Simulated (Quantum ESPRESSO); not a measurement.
Records of electronic-structure calculations. Some values are withheld and marked by numbers in brackets.

**ZrPbO3 (Pm-3m): zone-centre phonons**

Symmetry: Pm-3m, No. 221, cubic system. Conventional cell: a = 4.108 Å, b = 4.108 Å, c = 4.108 Å, α = 90.00°, β = 90.00°, γ = 90.00°. Nearest to Zr lie 6 O at 2.05 Å. Nearest to Pb lie 12 O at 2.90 Å. O has 2 Zr at 2.05 Å nearest. Farther neighbours and most contacts between anions are not listed.

```xyz
5
Lattice="4.1078 0.0000 0.0000 0.0000 4.1078 0.0000 0.0000 0.0000 4.1078" Properties=species:S:1:pos:R:3 pbc="T T T"
Zr    0.0000    0.0000    0.0000
Pb    2.0539    2.0539    2.0539
O     2.0539    0.0000    0.0000
O     0.0000    0.0000    2.0539
O     0.0000    2.0539    0.0000
```

```
method                                                                 : DFT LDA, scalar-relativistic, plane waves, PseudoDojo norm-conserving pseudopotentials
program                                                                : Quantum ESPRESSO 7.5
settings of one run                                                    : cutoff 92 Ry, 8×8×8 k-mesh, fixed occupations, response threshold 1.00e-18, field response on, q point (0, 0, 0)
notes                                                                  : These are harmonic frequencies at zero temperature: anharmonic shifts and linewidths and thermal expansion are left out. Spin-orbit coupling is left out, which can matter for the heavy elements here. The structure comes from a database and need not be the phase that is stable at ambient conditions.
space group after relaxation                                           : Pm-3m
volume per atom                                                        : 13.9 Å³
gap on the k-mesh                                                      : 2.37 eV
highest optical zone-centre mode (no LO-TO term)                       : [1]
lowest optical zone-centre mode                                        : -141.5 cm⁻¹
highest mode moved by the LO-TO term                                   : 711.3 cm⁻¹
mean high-frequency dielectric constant                                : 6.91
largest Born charge in size (third of the trace)                       : 5.93 e
imaginary optical modes at the zone centre (no q mesh in this session) : yes
```

**Question.** What are the withheld values?

[1] highest optical zone-centre mode (no LO-TO term) (ZrPbO3): 578.0 cm⁻¹. At the LDA level the optical modes of ZrPbO3 (Pm-3m) at the zone centre (no LO-TO term) run from 142i to 578 cm⁻¹, so the structure is a saddle point, with 3 modes beyond 10i cm⁻¹ there.

Wall times in the study that this comes from, which may hold more runs than are used here (LDA, ZrPbO3, 5 atoms), on shared hosts:

| program | run | k-mesh | cutoff | hardware | runs | wall time |
| --- | --- | --- | --- | --- | --- | --- |
| Quantum ESPRESSO's pw.x | SCF | 4×4×4 | 92 Ry | 4 MPI ranks of Arm Neoverse V1 | 1 | 11 s |
| Quantum ESPRESSO's pw.x | cell relaxation | 6×6×6 | 110 Ry | 4 MPI ranks of Arm Neoverse V1 | 1 | 2.8 min |
| Quantum ESPRESSO's pw.x | SCF | 8×8×8 | 92 Ry | 4 MPI ranks of Arm Neoverse V1 | 1 | 41 s |
| Quantum ESPRESSO's ph.x | phonons by linear response | 8×8×8 | 92 Ry | 4 MPI ranks of Arm Neoverse V1 | 1 | 25 min |
| Quantum ESPRESSO's dynmat.x | zone-centre modes, IR and Raman | 8×8×8 | 92 Ry | 1 thread of Arm Neoverse V1 | 3 | 0.45 to 0.48 s each |
| Quantum ESPRESSO's dynmat.x | zone-centre modes, IR and Raman (altered settings) | 8×8×8 | 92 Ry | 1 thread of Arm Neoverse V1 | 1 | 0.46 s |

Each time is that of one step. Some steps read the files of earlier runs, which need not all be listed here.

[Host names and launcher messages were left out of these logs when they were recorded.]

[Logs are printed without paths, hosts, clocks, repeated set-up lines and the standing remarks that a program may print on its own settings, such as how far it seeks lower states.]

[Hosts, paths, dates, database ids (printed as entryN), source tags and the programs' standing remarks are cut or masked in the printed files.]
